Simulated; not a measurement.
**One crystal, many levels of theory: KBaLaWO6 (F-43m)**

Which level of theory is worth its cost for the gap of KBaLaWO6 (F-43m)?

Program: an electronic-structure code. Level of theory: density functionals, hybrids and G0W0, plane waves, PAW. Results are calculated unless marked as measured.

## 1. The structure

It takes space group F-43m (No. 216, cubic). Conventional cell: a = 8.689 Å, b = 8.689 Å, c = 8.689 Å, α = 90.00°, β = 90.00°, γ = 90.00°. Nearest to K lie 12 O at 3.08 Å. Ba has 12 O at 3.08 Å nearest. Nearest to La lie 6 O at 2.39 Å. Nearest to W lie 6 O at 1.96 Å. Nearest to O lie 1 W at 1.96 Å and 1 La at 2.39 Å and 2 K at 3.08 Å and 2 Ba at 3.08 Å. Farther neighbours and most contacts between anions are not listed.

The cell and positions are those that the Materials Project relaxed with its own functionals (PBE, PBE+U or r2SCAN), kept fixed. At the settings of the band run the largest force is still 0.50 eV/Å. Spin-orbit coupling is left out unless a step names it.

## 2. LDA on the 6×6×6 mesh

This step: DFT, LDA, plane waves, PAW; PAW set soft_1.

input.yaml reads:

```yaml
crystal:
  lattice:
    - [0.0, 4.34454689, 4.34454689]
    - [4.34454689, 0.0, 4.34454689]
    - [4.34454689, 4.34454689, 0.0]
  atoms:
    - { symbol: K, position: [0.25, 0.25, 0.25] }
    - { symbol: Ba, position: [0.75, 0.75, 0.75] }
    - { symbol: La, position: [0.0, 0.0, 0.0] }
    - { symbol: W, position: [0.5, 0.5, 0.5] }
    - { symbol: O, position: [0.72548586, 0.27451414, 0.27451414] }
    - { symbol: O, position: [0.27451414, 0.72548586, 0.72548586] }
    - { symbol: O, position: [0.72548586, 0.72548586, 0.27451414] }
    - { symbol: O, position: [0.27451414, 0.27451414, 0.72548586] }
    - { symbol: O, position: [0.27451414, 0.72548586, 0.27451414] }
    - { symbol: O, position: [0.72548586, 0.27451414, 0.72548586] }
kpoints:
  mp_grid: { grid: [6, 6, 6] }
  band_path:
    path:
      - [0.0, 0.0, 0.0]
      - [-0.5, -0.5, 0.0]
      - [-0.375, -0.375, 0.25]
      - [-0.375, 0.0, 0.375]
      - [0.0, 0.0, 0.5]
      - [-0.5, -0.25, 0.25]
    npoints: 1
hamiltonian:
  xc: lda
  pseudopotentials: { kind: paw, paw: { folder: soft_1 }, xc_functional: pbe }
scf:
  occupations: { method: fixed }
  n_extra_bands: 7
output:
  eigenvalues: true
  forces: true
  stress: true
```

On the command line:

```console
$ dft run input.yaml --threads 2 --pin off --max-ram 92160MiB --backend cuda --events-out ev --progress --plain --runs-dir out --devices 1 --max-vram 13GiB
```

Numbers of over 12 decimals in the logs are rounded to 6 here.

Log:

```text
scf.n_extra_bands = 7 over 40 filled bands (N_el = 80.0): the run solves 47 bands
GPUs: using 1 of 1 available (devices: 1).
Engine: dft, x86_64-unknown-linux-gnu
Pseudopotentials: kind: paw
Pseudopotential: K, paw, valence charge 9, recommended cutoff 420 eV (normal), soft_1/K.paw
Pseudopotential: Ba, paw, valence charge 10, recommended cutoff 420 eV (normal), soft_1/Ba.paw
Pseudopotential: La, paw, valence charge 11, recommended cutoff 420 eV (normal), soft_1/La.paw
Pseudopotential: W, paw, valence charge 14, recommended cutoff 420 eV (normal), soft_1/W.paw
Pseudopotential: O, paw, valence charge 6, recommended cutoff 420 eV (normal), soft_1/O.paw
Functional definition: SPW92
  exchange = slater_x
  correlation = pw_c
device memory: the entry about to start is reckoned to put 3.2 GiB on a device that reports 28.0 GiB free (of which the cap on the GPU budget leaves the run 13.0 GiB)
GPU FFT provider: cuFFT
GPU libraries: cuBLAS 13.8.2, cuFFT 12.4.0, cuSOLVER 12.3.4
Crystal: 10 atoms, lattice volume = 164.007 Å³
Basis set: ecut = 420 eV, 3143 PW (Γ)
Bands: 47, of which v1, the nominal top of the filled ones, is band 40 counted from 1 (39 counted from 0)
Symmetry: 24 space group operations
Space group: F-43m (ITA 216), of the structure as read, at distance tolerance 5.5e-5 Å
k-points: 16 of 216 (time reversal used)
Non-local potential: K, projectors of the file, l = 0: 3, l = 1: 2, l = 2: 2
Non-local potential: Ba, projectors of the file, l = 0: 3, l = 1: 2, l = 2: 2, l = 3: 2
Non-local potential: La, projectors of the file, l = 0: 3, l = 1: 2, l = 2: 2, l = 3: 3
Non-local potential: W, projectors of the file, l = 0: 3, l = 1: 2, l = 2: 2, l = 3: 1
Non-local potential: O, projectors of the file, l = 0: 2, l = 1: 2, l = 2: 1
PAW form: soft (Blöchl's): semilocal exchange-correlation on the pseudo side does not see the compensation charge
PAW frozen core: K, regenerated for the run's functional, and the local potential with it (the file was generated under x = pbe(κ = 0.804, μ = 0.219515), c = pbe(β = 0.066725))
PAW frozen core: Ba, regenerated for the run's functional, and the local potential with it (the file was generated under x = pbe(κ = 0.804, μ = 0.219515), c = pbe(β = 0.066725))
PAW frozen core: La, regenerated for the run's functional, and the local potential with it (the file was generated under x = pbe(κ = 0.804, μ = 0.219515), c = pbe(β = 0.066725))
PAW frozen core: W, regenerated for the run's functional, and the local potential with it (the file was generated under x = pbe(κ = 0.804, μ = 0.219515), c = pbe(β = 0.066725))
PAW frozen core: O, regenerated for the run's functional, and the local potential with it (the file was generated under x = pbe(κ = 0.804, μ = 0.219515), c = pbe(β = 0.066725))
PAW one-centre angular grid: K, 110 points (default); XC on 64 Gauss nodes
PAW one-centre angular grid: Ba, 194 points (default); XC on 64 Gauss nodes
PAW one-centre angular grid: La, 590 points (default); XC on 64 Gauss nodes
PAW one-centre angular grid: W, 590 points (default); XC on 64 Gauss nodes
PAW one-centre angular grid: O, 110 points (default); XC on 64 Gauss nodes
Initial density: superposition of atomic densities (chi_scale 0.1, normalization cell, long waves kept (reshape's long-wave potential 0.02 eV rms))
Initial wavefunctions: pseudopotential atomic-orbital guess
GPU buffer pool allocated for 91125 grid points (all kernels)
GPU transforms: local potential and band sums: pruned to the plane-wave sphere, on 45×45×45
Functional: x = slater, c = lda
SCF iter   1: F=—  HF=-26836.781719 eV  |F-HF|=—  |Δ(HF+E_count)|=         —  Δρ=1.13e-1  dr2=6.28e1  ethr=3.10e-3  ⟨swp⟩=4.0  Hψ=2328  notcnv=0  defer=44
preconditioner: auto → Resta (q_TF=auto, 2.421 Å⁻¹)  ε∞=7.6  [insulator: Δε(μ)=0.817 eV  Ē_g=9.194 eV  n_scr=50 (ndim 8)  ℏωp=23.6 eV  f_vac=0.000  ε∞_Penn≈7.6]
SCF iter   2: F=—  HF=-26827.925395 eV  |F-HF|=—  |Δ(HF+E_count)|=    8.86e0  Δρ=5.20e-2  dr2=5.52e0  ethr=3.10e-3  ⟨swp⟩=5.4  Hψ=2291  notcnv=0  defer=67
SCF iter   3: F=—  HF=-26826.733123 eV  |F-HF|=—  |Δ(HF+E_count)|=    1.19e0  Δρ=2.40e-2  dr2=7.61e-1  ethr=3.10e-3  ⟨swp⟩=3.4  Hψ=1740  notcnv=0  defer=67
SCF iter   4: F=—  HF=-26826.527981 eV  |F-HF|=—  |Δ(HF+E_count)|=   2.05e-1  Δρ=1.07e-2  dr2=2.20e-1  ethr=9.51e-4  ⟨swp⟩=3.2  Hψ=1286  notcnv=0  defer=68
SCF iter   5: F=—  HF=-26826.463016 eV  |F-HF|=—  |Δ(HF+E_count)|=   6.50e-2  Δρ=2.63e-3  dr2=1.65e-2  ethr=2.75e-4  ⟨swp⟩=3.0  Hψ=1607  notcnv=0  defer=67
SCF iter   6: F=—  HF=-26826.459626 eV  |F-HF|=—  |Δ(HF+E_count)|=   3.39e-3  Δρ=5.31e-4  dr2=5.18e-4  ethr=2.06e-5  ⟨swp⟩=2.9  Hψ=1312  notcnv=0  defer=73
SCF iter   7: F=—  HF=-26826.459563 eV  |F-HF|=—  |Δ(HF+E_count)|=   6.29e-5  Δρ=1.62e-4  dr2=8.49e-5  ethr=6.48e-7  ⟨swp⟩=2.3  Hψ=1397  notcnv=0  defer=74
SCF iter   8: F=—  HF=-26826.459698 eV  |F-HF|=—  |Δ(HF+E_count)|=   1.34e-4  Δρ=5.17e-5  dr2=8.52e-6  ethr=1.06e-7  ⟨swp⟩=2.1  Hψ=1198  notcnv=0  defer=68
SCF iter   9: F=—  HF=-26826.459695 eV  |F-HF|=—  |Δ(HF+E_count)|=   2.75e-6  Δρ=1.39e-5  dr2=9.53e-7  ethr=1.07e-8  ⟨swp⟩=2.9  Hψ=1340  notcnv=0  defer=66
SCF iter  10: F=-26826.459694 eV  HF=-26826.459694 eV  |F-HF|=4.94e-8  |Δ(HF+E_count)|=   4.28e-7  Δρ=4.64e-6  dr2=7.26e-8  ethr=1.25e-10  ⟨swp⟩=16.9  Hψ=5138  notcnv=0
SCF 1 converged in 10 iterations: F = -26826.459694 eV  dr2 = 7.26e-8
[...]
device memory: the entry about to start is reckoned to put 2.2 GiB on a device that reports 38.3 GiB free (of which the cap on the GPU budget leaves the run 13.0 GiB)
NSCF: frozen V_eff on 6 k-points
SCF converged after 10 iterations
Free energy (F): -26826.459694 eV
Harris-Foulkes:  -26826.459694 eV  (|F-HF|=4.94e-8)
Internal energy: -26826.459694 eV  (E = F + TS)
E sigma→0 (E₀):  -26826.459694 eV
Fermi energy:    7.397744 eV
--- Per-component energies (eV) ---
  E_band       = -430.815275
  E_kinetic    = 2011.758120
  E_local      = -4638.087802  (includes V_loc(G=0)·N_el)
  E_nonlocal   = 507.421225
  E_hartree    = 1738.828759
  E_xc         = -1157.060817
  E_vxc        = -1208.270457  (∫ρ·V_xc dr)
  E_paw        = -20245.872201  (= ΣΔE_a)
  E_vpaw       = -581.286436  (= ΣTr[D̂ρ^β])
  E_aug_tail   = 0.004792  (compensation charges beyond the density's cutoff)
  E_ewald      = -5045.178396
  E_core_change = 1.726624  (= ΣΔE_core)
  E_smearing   = -0.000000  (= −TS)
  E_closure    = 0.000000  (closes the sum)
  Σ components = -26826.459694   (vs F -26826.459694, Δ=0.00e0)
--- Forces (eV/Å), atoms counted from 1 ---
  atom   1  K      0.00000000    -0.00000000    -0.00000000
  atom   2  Ba    -0.00000000     0.00000000    -0.00000000
  atom   3  La     0.00000000     0.00000000    -0.00000000
  atom   4  W      0.00000000    -0.00000000     0.00000000
  atom   5  O      0.80501670    -0.00000000     0.00000000
  atom   6  O     -0.80501670     0.00000000     0.00000000
  atom   7  O      0.00000000     0.00000000    -0.80501670
  atom   8  O      0.00000000    -0.00000000     0.80501670
  atom   9  O      0.00000000     0.80501670    -0.00000000
  atom  10  O     -0.00000000    -0.80501670     0.00000000
  max |Σ_I F_I| component: 2.30e-16 eV/Å
--- Stress (GPa, compression-positive) ---
      -10.141316       0.000000      -0.000000
       -0.000000     -10.141316       0.000000
       -0.000000       0.000000     -10.141316
  P = ⅓ Tr σ = -10.1413 GPa (-101.413 kbar)
--- Band table (eV; the first three rows and the last of 16) ---
  k-point 0: bands = [... 36 lower, 6.8453, 7.3977, 7.3977, 7.3977, 9.9299, 9.9299, 9.9299, 12.1533, ... 3 higher]
  k-point 1: bands = [... 36 lower, 6.6736, 7.3108, 7.3108, 7.3388, 10.0769, 10.1261, 10.1261, 12.4726, ... 3 higher]
  k-point 2: bands = [... 36 lower, 6.5498, 7.1274, 7.1274, 7.1983, 10.4243, 10.4877, 10.4877, 12.4864, ... 3 higher]
  k-point 15: bands = [... 36 lower, 6.6426, 6.8365, 6.9438, 7.2603, 10.1635, 10.8508, 11.1648, 12.5305, ... 3 higher]
```

Wall time 12 s (1 × NVIDIA H100 80GB HBM3 (shared by 6 runs) with 2 threads of AMD EPYC 7R13 (Zen 3), shared host); peak memory 0.99 GiB; 7.6 s of CPU time.

This step gave:

* pressure: -10.14 GPa
* gap: 2.370 eV
* valence top at: Γ
* conduction bottom at: X
* least direct gap: 2.402 eV

The gap is indirect, with the least direct gap 0.03 eV higher. The pressure of -10 GPa says that this functional would shrink the cell; it is kept.

## 3. PBEsol on the 6×6×6 mesh

This step: DFT, PBEsol, plane waves, PAW; PAW set soft_1.

input.yaml: that of step 2 with these lines changed.

```diff
@@ -28,3 +28,3 @@
 hamiltonian:
-  xc: lda
+  xc: pbesol
   pseudopotentials: { kind: paw, paw: { folder: soft_1 }, xc_functional: pbe }
```

Log:

```text
[...]
GPUs: using 1 of 1 available (devices: 1).
[...]
GPU FFT provider: cuFFT
GPU libraries: cuBLAS 13.8.2, cuFFT 12.4.0, cuSOLVER 12.3.4
Crystal: 10 atoms, lattice volume = 164.007 Å³
Basis set: ecut = 420 eV, 3143 PW (Γ), exchange–correlation on 90×90×90 points (8 copies of the dense FFT grid, shifted against one another)
Bands: 47, of which v1, the nominal top of the filled ones, is band 40 counted from 1 (39 counted from 0)
Symmetry: 24 space group operations
[...]
k-points: 16 of 216 (time reversal used)
[...]
GPU buffer pool allocated for 91125 grid points (all kernels)
[...]
SCF iter   1: F=—  HF=-27184.619038 eV  |F-HF|=—  |Δ(HF+E_count)|=         —  Δρ=1.08e-1  dr2=5.90e1  ethr=3.10e-3  ⟨swp⟩=4.0  Hψ=2327  notcnv=0  defer=45
[...]
atom   5  O      0.64371670    -0.00000000     0.00000000
  atom   6  O     -0.64371670     0.00000000     0.00000000
  atom   7  O      0.00000000     0.00000000    -0.64371670
  atom   8  O      0.00000000    -0.00000000     0.64371670
  atom   9  O      0.00000000     0.64371670    -0.00000000
  atom  10  O      0.00000000    -0.64371670    -0.00000000
  max |Σ_I F_I| component: 7.92e-18 eV/Å
--- Stress (GPa, compression-positive) ---
       -6.659873      -0.000000      -0.000000
        0.000000      -6.659873       0.000000
       -0.000000       0.000000      -6.659873
  P = ⅓ Tr σ = -6.6599 GPa (-66.599 kbar)
--- Band table (eV; the first three rows and the last of 16) ---
  k-point 0: bands = [... 36 lower, 7.0965, 7.6471, 7.6471, 7.6471, 10.2197, 10.2197, 10.2197, 12.5016, ... 3 higher]
  k-point 1: bands = [... 36 lower, 6.9241, 7.5612, 7.5612, 7.5884, 10.3687, 10.4164, 10.4164, 12.7874, ... 3 higher]
  k-point 2: bands = [... 36 lower, 6.8017, 7.3797, 7.3797, 7.4486, 10.7218, 10.7808, 10.7808, 12.7759, ... 3 higher]
  k-point 15: bands = [... 36 lower, 6.8966, 7.0891, 7.1985, 7.5113, 10.4617, 11.1458, 11.4562, 12.8171, ... 3 higher]
[key lines of the parts left out:]
SCF converged after 11 iterations
Free energy (F): -27174.637465 eV
Fermi energy:    7.647071 eV
```

The job ended after 12 s (1 × NVIDIA H100 80GB HBM3 (shared by 6 runs) with 2 threads; peak memory 0.99 GiB; 12 s of CPU time).

Numbers from this step:

```yaml
pressure: -6.660 GPa
gap: 2.420 eV
valence_top_at: Γ
conduction_bottom_at: X
least_direct_gap: 2.451 eV
```

The gap stands +0.05 eV against LDA.

## 4. PBE on the 6×6×6 mesh

This step: DFT, PBE, plane waves, PAW; PAW set soft_1.

input.yaml: that of step 3 with these lines changed.

```diff
@@ -20,14 +20,10 @@
     path:
-      - [0.0, 0.0, 0.0]
-      - [-0.5, -0.5, 0.0]
-      - [-0.375, -0.375, 0.25]
-      - [-0.375, 0.0, 0.375]
-      - [0.0, 0.0, 0.5]
-      - [-0.5, -0.25, 0.25]
-    npoints: 1
+      - [[0.0, 0.0, 0.0], [-0.5, -0.5, 0.0], [-0.375, -0.375, 0.25]]
+      - [[-0.375, 0.0, 0.375], [0.0, 0.0, 0.0], [0.0, 0.0, 0.5], [-0.5, -0.25, 0.25], [-0.5, -0.5, 0.0]]
+    npoints: 10
 hamiltonian:
-  xc: pbesol
-  pseudopotentials: { kind: paw, paw: { folder: soft_1 }, xc_functional: pbe }
+  xc: pbe
+  pseudopotentials: { kind: paw, paw: { folder: soft_1 } }
 scf:
-  occupations: { method: fixed }
+  occupations: { method: fermi_dirac, width: 0.02 }
   n_extra_bands: 7
@@ -37 +33,5 @@
   stress: true
+  write_density: true
+  write_potential: true
+  elf: true
+  volumetric_format: npy
```

Log:

```text
[...]
GPUs: using 1 of 1 available (devices: 1).
[...]
GPU FFT provider: cuFFT
GPU libraries: cuBLAS 13.8.2, cuFFT 12.4.0, cuSOLVER 12.3.4
Crystal: 10 atoms, lattice volume = 164.007 Å³
Basis set: ecut = 420 eV, 3143 PW (Γ), exchange–correlation on 90×90×90 points (8 copies of the dense FFT grid, shifted against one another)
[...]
k-point 0: bands = [... 36 lower, 7.2458, 7.7948, 7.7948, 7.7948, 10.4367, 10.4367, 10.4367, 12.8194, ... 3 higher]
  k-point 1: bands = [... 36 lower, 7.0772, 7.7111, 7.7111, 7.7373, 10.5824, 10.6268, 10.6268, 12.9652, ... 3 higher]
  k-point 2: bands = [... 36 lower, 6.9625, 7.5335, 7.5335, 7.6002, 10.9260, 10.9799, 10.9799, 12.9339, ... 3 higher]
  k-point 15: bands = [... 36 lower, 7.0570, 7.2410, 7.3528, 7.6616, 10.6718, 11.3332, 11.6316, 12.9621, ... 3 higher]
[key lines of the parts left out:]
SCF converged after 10 iterations
Free energy (F): -27540.160316 eV
Fermi energy:    9.051837 eV
P = ⅓ Tr σ = -2.4514 GPa (-24.514 kbar)
```

Wall time 13 s (1 × NVIDIA H100 80GB HBM3 (shared by 6 runs) with 2 threads); peak memory 1 GiB.

This step gave:

```yaml
pressure: -2.451 GPa
gap: 2.495 eV
valence_top_at: Γ
conduction_bottom_at: X
least_direct_gap: 2.526 eV
```

The gap stands +0.13 eV against LDA.

## 5. PBE+SOC on the 6×6×6 mesh

Spin-orbit coupling can split or shift the edges; a non-collinear run measures by how much.

This step: DFT, PBE with spin-orbit coupling, plane waves, PAW; PAW set soft_1.

input.yaml: that of step 4 with these lines changed.

```diff
@@ -20,11 +20,18 @@
     path:
-      - [[0.0, 0.0, 0.0], [-0.5, -0.5, 0.0], [-0.375, -0.375, 0.25]]
-      - [[-0.375, 0.0, 0.375], [0.0, 0.0, 0.0], [0.0, 0.0, 0.5], [-0.5, -0.25, 0.25], [-0.5, -0.5, 0.0]]
-    npoints: 10
+      - [0.0, 0.0, 0.0]
+      - [-0.5, -0.5, 0.0]
+      - [-0.375, -0.375, 0.25]
+      - [-0.375, 0.0, 0.375]
+      - [0.0, 0.0, 0.5]
+      - [-0.5, -0.25, 0.25]
+    npoints: 1
 hamiltonian:
   xc: pbe
-  pseudopotentials: { kind: paw, paw: { folder: soft_1 } }
+  pseudopotentials: { kind: paw_fr, paw: { folder: soft_1 } }
 scf:
-  occupations: { method: fermi_dirac, width: 0.02 }
-  n_extra_bands: 7
+  occupations: { method: fixed }
+  n_extra_bands: 14
+magnetization:
+  noncollinear: true
+  spin_orbit: true
 output:
@@ -33,5 +40 @@
   stress: true
-  write_density: true
-  write_potential: true
-  elf: true
-  volumetric_format: npy
```

Log:

```text
[...]
GPUs: using 1 of 1 available (devices: 1).
[...]
non-collinear run that drives no moment, with spin-orbit: no starting moment large enough to seed its density (crystal.atoms[].spin), no starting occupations that ask for one, no magnetisation constraint and no magnetic field, so the semilocal B_xc is pinned to zero
[...]
k-point 1: bands = [... 76 lower, 7.7141, 7.7145, 7.7318, 7.7318, 10.4775, 10.4775, 10.5124, 10.5135, ... 10 higher]
  k-point 2: bands = [... 76 lower, 7.5432, 7.5433, 7.5938, 7.5938, 10.8098, 10.8098, 10.8582, 10.8583, ... 10 higher]
  k-point 15: bands = [... 76 lower, 7.3404, 7.3515, 7.6532, 7.6592, 10.6279, 10.6424, 11.2783, 11.2824, ... 10 higher]
[key lines of the parts left out:]
SCF converged after 11 iterations
Magnetization: |M| = 0.0000 μB,  M = (+0.0000, +0.0000, +0.0000) μB
Free energy (F): -27574.881911 eV
Fermi energy:    7.793317 eV
P = ⅓ Tr σ = -2.5111 GPa (-25.111 kbar)
```

Wall time 15 s (1 × NVIDIA H100 80GB HBM3 (shared by 6 runs) with 2 threads); peak memory 1.2 GiB.

Numbers from this step:

```
pressure             : -2.511 GPa
gap                  : 2.474 eV
valence top at       : Γ
conduction bottom at : X
least direct gap     : 2.511 eV
```

The gap stands −0.02 eV against PBE.

## 6. r2SCAN on the 6×6×6 mesh

The meta-GGA depends on the orbitals through the kinetic-energy density, which usually opens the gap somewhat.

This step: DFT, r2SCAN, plane waves, PAW; PAW set soft_1.

input.yaml: that of step 5 with these lines changed.

```diff
@@ -28,10 +28,7 @@
 hamiltonian:
-  xc: pbe
-  pseudopotentials: { kind: paw_fr, paw: { folder: soft_1 } }
+  xc: r2scan
+  pseudopotentials: { kind: paw, paw: { folder: soft_1 } }
 scf:
   occupations: { method: fixed }
-  n_extra_bands: 14
-magnetization:
-  noncollinear: true
-  spin_orbit: true
+  n_extra_bands: 7
 output:
```

Log:

```text
[...]
GPUs: using 1 of 1 available (devices: 1).
[...]
GPU FFT provider: cuFFT
GPU libraries: cuBLAS 13.8.2, cuFFT 12.4.0, cuSOLVER 12.3.4
Crystal: 10 atoms, lattice volume = 164.007 Å³
Basis set: ecut = 500 eV, 4111 PW (Γ), exchange–correlation on 180×180×180 points (64 copies of the dense FFT grid, shifted against one another)
[...]
k-point 0: bands = [... 36 lower, 6.8894, 7.4531, 7.4531, 7.4531, 10.4427, 10.4427, 10.4427, 13.1738, ... 3 higher]
  k-point 1: bands = [... 36 lower, 6.7191, 7.3703, 7.3703, 7.3947, 10.5881, 10.6281, 10.6281, 13.2767, ... 3 higher]
  k-point 2: bands = [... 36 lower, 6.6015, 7.1935, 7.1935, 7.2553, 10.9268, 10.9768, 10.9768, 13.2399, ... 3 higher]
  k-point 15: bands = [... 36 lower, 6.7078, 6.8867, 7.0086, 7.3199, 10.6706, 11.3175, 11.6012, 13.2681, ... 3 higher]
[key lines of the parts left out:]
SCF converged after 10 iterations
Free energy (F): -27594.983414 eV
Fermi energy:    7.453060 eV
P = ⅓ Tr σ = -5.4859 GPa (-54.859 kbar)
```

Elapsed: 12 s, on 1 × NVIDIA H100 80GB HBM3 (shared by 6 runs) with 2 threads; peak memory 1.2 GiB; 10 s of CPU time.

This step gave:

```
pressure             : -5.486 GPa
gap                  : 2.844 eV
valence top at       : Γ
conduction bottom at : X
least direct gap     : 2.875 eV
```

The gap stands +0.47 eV against LDA.

[end of part 1 of 2]

[Paths, hosts, dates, memory and timing lines, banners, echoed tables and standing remarks are left out of the program output.]

[Logs are printed without paths, hosts, clocks, repeated set-up lines and the standing remarks that a program may print on its own settings, such as how far it seeks lower states.]

[Runs of the session that timed out or met a known fault of the program may be left out.]

[Cells called generated may have been cut or substituted from an entry of the Crystallography Open Database or the Materials Project.]

[Hosts, paths, dates, database ids (printed as entryN), source tags and the programs' standing remarks are cut or masked in the printed files.]
